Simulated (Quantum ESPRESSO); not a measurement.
# Fixed-spin-moment curve of CeAg

How stiff is the total moment of CeAg, and does E(M) have further minima?

Calculated with Quantum ESPRESSO 7.5; PBE; plane waves with SSSP 1.3 efficiency PBE potentials, no spin-orbit coupling.

This is a report of a sequence of runs, with most program output left out.

### Step 1. The structure

The structure is cubic, space group Pm-3m (No. 221). The conventional cell has a = 3.780 Å, b = 3.780 Å, c = 3.780 Å, α = 90.00°, β = 90.00°, γ = 90.00°. Nearest to Ce lie 8 Ag at 3.27 Å. Ag has 8 Ce at 3.27 Å nearest. Farther neighbours are not listed.

As a file:

```cif
data_structure
_symmetry_space_group_name_H-M 'P 1'
_symmetry_Int_Tables_number 1
_cell_length_a 3.7800
_cell_length_b 3.7800
_cell_length_c 3.7800
_cell_angle_alpha 90.000
_cell_angle_beta 90.000
_cell_angle_gamma 90.000
_cell_volume 54.01
loop_
_atom_site_label
_atom_site_type_symbol
_atom_site_fract_x
_atom_site_fract_y
_atom_site_fract_z
_atom_site_occupancy
Ce1 Ce 0.50000 0.50000 0.50000 1
Ag2 Ag 0.00000 0.00000 0.00000 1
```

The cell comes from the Crystallography Open Database.

### Step 2. No moment imposed

Input file pw.in:

```
&CONTROL
  calculation = 'scf'
  prefix = 'pwscf'
  outdir = './tmp'
  pseudo_dir = './pseudo'
  disk_io = 'nowf'
/
&SYSTEM
  ibrav = 0
  nat = 2
  ntyp = 2
  ecutwfc = 60
  ecutrho = 400
  nbnd = 23
  occupations = 'smearing'
  smearing = 'fd'
  degauss = 0.00734986
  nspin = 2
  starting_magnetization(1) = 0.0833
  starting_magnetization(2) = 0
/
&ELECTRONS
  conv_thr = 4d-09
  electron_maxstep = 150
  mixing_beta = 0.3
/
ATOMIC_SPECIES
Ce    140.1160 Ce.paw.z_12.atompaw.wentzcovitch.v1.2.upf
Ag    107.8682 Ag_ONCV_PBE-1.0.oncvpsp.upf
CELL_PARAMETERS bohr
   7.1431647511    0.0000000000    0.0000000000
   0.0000000000    7.1431647511    0.0000000000
   0.0000000000    0.0000000000    7.1431647511
ATOMIC_POSITIONS crystal
Ce      0.5000000000    0.5000000000    0.5000000000
Ag      0.0000000000    0.0000000000    0.0000000000
K_POINTS automatic
8 8 8 0 0 0
```

Launch:

```console
OMP_NUM_THREADS=1 mpirun -n 2 pw.x -nk 2 -in pw.in > pw.out
```

Run time: 1.8 min. Hardware: 2 MPI ranks of Arm Neoverse V1, shared host; peak memory 0.65 GiB.

Spin moment in the atom's sphere by atom:

| atom | spin moment in the atom's sphere (μB) |
| --- | --- |
| Ce1 | 1.01 |
| Ag2 | 0.02 |

Read from the output:

```
smearing term TS       : 0.2679 eV
magnetization          : 1.19 μB
absolute magnetization : 1.194 μB
final state            : ferromagnetic
```

### Step 3. Moment fixed at 0 μB

The two spin channels are filled to separate Fermi energies, so that the total moment meets the target. Half of the up one less the down one is the slope dE/dM.

Changes to pw.in since step 2:

```diff
@@ -18,4 +18,5 @@
   nspin = 2
-  starting_magnetization(1) = 0.0833
+  starting_magnetization(1) = 0.0042
   starting_magnetization(2) = 0
+  tot_magnetization = 0
 /
```

Elapsed: 1.9 min, on 2 MPI ranks; peak memory 0.65 GiB; 3.8 min of CPU time.

This step gave:

```yaml
magnetization: 0 μB
absolute_magnetization: 0 μB
half_the_difference_of_the_two_fermi_energies: 0 meV
largest_moment: 0 μB
```

### Step 4. Moment fixed at 0.224 μB

Changes to pw.in since step 3:

```diff
@@ -13,3 +13,3 @@
   ecutrho = 400
-  nbnd = 23
+  nbnd = 24
   occupations = 'smearing'
@@ -18,5 +18,5 @@
   nspin = 2
-  starting_magnetization(1) = 0.0042
+  starting_magnetization(1) = 0.0187
   starting_magnetization(2) = 0
-  tot_magnetization = 0
+  tot_magnetization = 0.224
 /
```

The job ended after 1.8 min (2 MPI ranks; peak memory 0.65 GiB; 3.5 min of CPU time).

Spin moment in the atom's sphere by atom:

| atom | spin moment in the atom's sphere (μB) |
| --- | --- |
| Ce1 | 0.267 |
| Ag2 | -0.013 |

Numbers from this step:

```yaml
magnetization: 0.224 μB
absolute_magnetization: 0.317 μB
half_the_difference_of_the_two_fermi_energies: -38.4 meV
```

### Step 5. Moment fixed at 0.448 μB

Changes to pw.in since step 4:

```diff
@@ -18,5 +18,5 @@
   nspin = 2
-  starting_magnetization(1) = 0.0187
+  starting_magnetization(1) = 0.0373
   starting_magnetization(2) = 0
-  tot_magnetization = 0.224
+  tot_magnetization = 0.448
 /
```

Elapsed: 1.8 min, on 2 MPI ranks; peak memory 0.65 GiB.

Numbers from this step:

- magnetization: 0.448 μB
- absolute magnetization: 0.546 μB
- half the difference of the two Fermi energies: -61.3 meV
- largest moment: 0.4957 μB

### Step 6. What a mistake does

As a test, an input with a fault in it is run.

Input file pw.in:

```
&CONTROL
  calculation = 'scf'
  prefix = 'pwscf'
  outdir = './tmp'
  pseudo_dir = './pseudo'
  disk_io = 'nowf'
/
&SYSTEM
  ibrav = 0
  nat = 2
  ntyp = 2
  encut = 500
  ecutwfc = 60
  ecutrho = 400
  nbnd = 23
  occupations = 'smearing'
  smearing = 'fd'
  degauss = 0.00734986
  nspin = 2
  starting_magnetization(1) = 0.0833
  starting_magnetization(2) = 0
/
&ELECTRONS
  conv_thr = 4d-09
  electron_maxstep = 60
  mixing_beta = 0.3
/
ATOMIC_SPECIES
Ce    140.1160 Ce.paw.z_12.atompaw.wentzcovitch.v1.2.upf
Ag    107.8682 Ag_ONCV_PBE-1.0.oncvpsp.upf
CELL_PARAMETERS angstrom
   3.7800000000    0.0000000000    0.0000000000
   0.0000000000    3.7800000000    0.0000000000
   0.0000000000    0.0000000000    3.7800000000
ATOMIC_POSITIONS crystal
Ce      0.5000000000    0.5000000000    0.5000000000
Ag      0.0000000000    0.0000000000    0.0000000000
K_POINTS automatic
8 8 8 0 0 0
```

It took 0.5 s on 2 MPI ranks; peak memory 0.05 GiB.

The input was rejected at the start.

The program's message: “read_namelists (1): bad line in namelist &system: " encut = 500" (error could be in the previous line)”

The fault put into the input: a keyword of another program.

### Step 7. The curve

The runs not shown differ in the target, the start and the number of states alone. The point at 1.19 μB is the free run, entered with slope zero.

The energy over the lowest by total spin moment:

| total spin moment (μB a cell) | energy over the lowest (meV a cell) |
| --- | --- |
| 0.000 | 52.1 |
| 0.224 | 47.6 |
| 0.448 | 36.1 |
| 0.671 | 21.7 |
| 0.895 | 8.28 |
| 1.119 | 0.525 |
| 1.190 | 0 |
| 1.343 | 2.56 |
| 1.566 | 15.4 |
| 1.790 | 39.3 |

The dE/dM by total spin moment:

| total spin moment (μB a cell) | dE/dM (meV/μB) |
| --- | --- |
| 0.000 | 0.0353 |
| 0.224 | -38.4 |
| 0.448 | -61.3 |
| 0.671 | -65.2 |
| 0.895 | -50.9 |
| 1.119 | -14.7 |
| 1.190 | 0 |
| 1.343 | 33.4 |
| 1.566 | 81.9 |
| 1.790 | 131 |

Table of largest site moment by total spin moment:

| total spin moment (μB a cell) | largest site moment (μB) |
| --- | --- |
| 0.000 | 2.1e-4 |
| 0.224 | 0.266 |
| 0.448 | 0.496 |
| 0.671 | 0.681 |
| 0.895 | 0.837 |
| 1.119 | 0.970 |
| 1.190 | 1.01 |
| 1.343 | 1.08 |
| 1.566 | 1.19 |
| 1.790 | 1.28 |

### Step 8. Summary of results

```yaml
moment_of_the_free_run: 1.19 μB a cell
energy_at_zero_total_moment: 52.1 meV a cell over the lowest
delta_e_delta_m2_from_the_lowest_point_to_1p34_and_to_0p90_mu_b: 109 and 95 meV/μB²
```

At zero total moment the site moments vanish, so the 52 meV a cell is the energy of forming them. The points show one minimum alone. The cell holds one seeded atom, so opposed orders, which may lie lower, cannot form in it. Open 4f shells have many stationary orbital fillings, so the state need not be the lowest, and spin-only moments miss the orbital part. Without a U the 4f states are treated as itinerant, which they seldom are. Energies are free energies at an electronic temperature of 1160 K, which lowers moments and differences where the moments are itinerant.

[Logs and program files are shortened in this print: banners, set-up blocks, solver, clock and traceback lines can be left out without a mark of their own.]

[Logs are printed without paths, hosts, clocks, repeated set-up lines and the standing remarks that a program may print on its own settings, such as how far it seeks lower states.]

[Hosts, paths, dates, database ids (printed as entryN), source tags and the programs' standing remarks are cut or masked in the printed files.]

[Where a cell is said to come from a database of computed structures, the database is the Materials Project.]
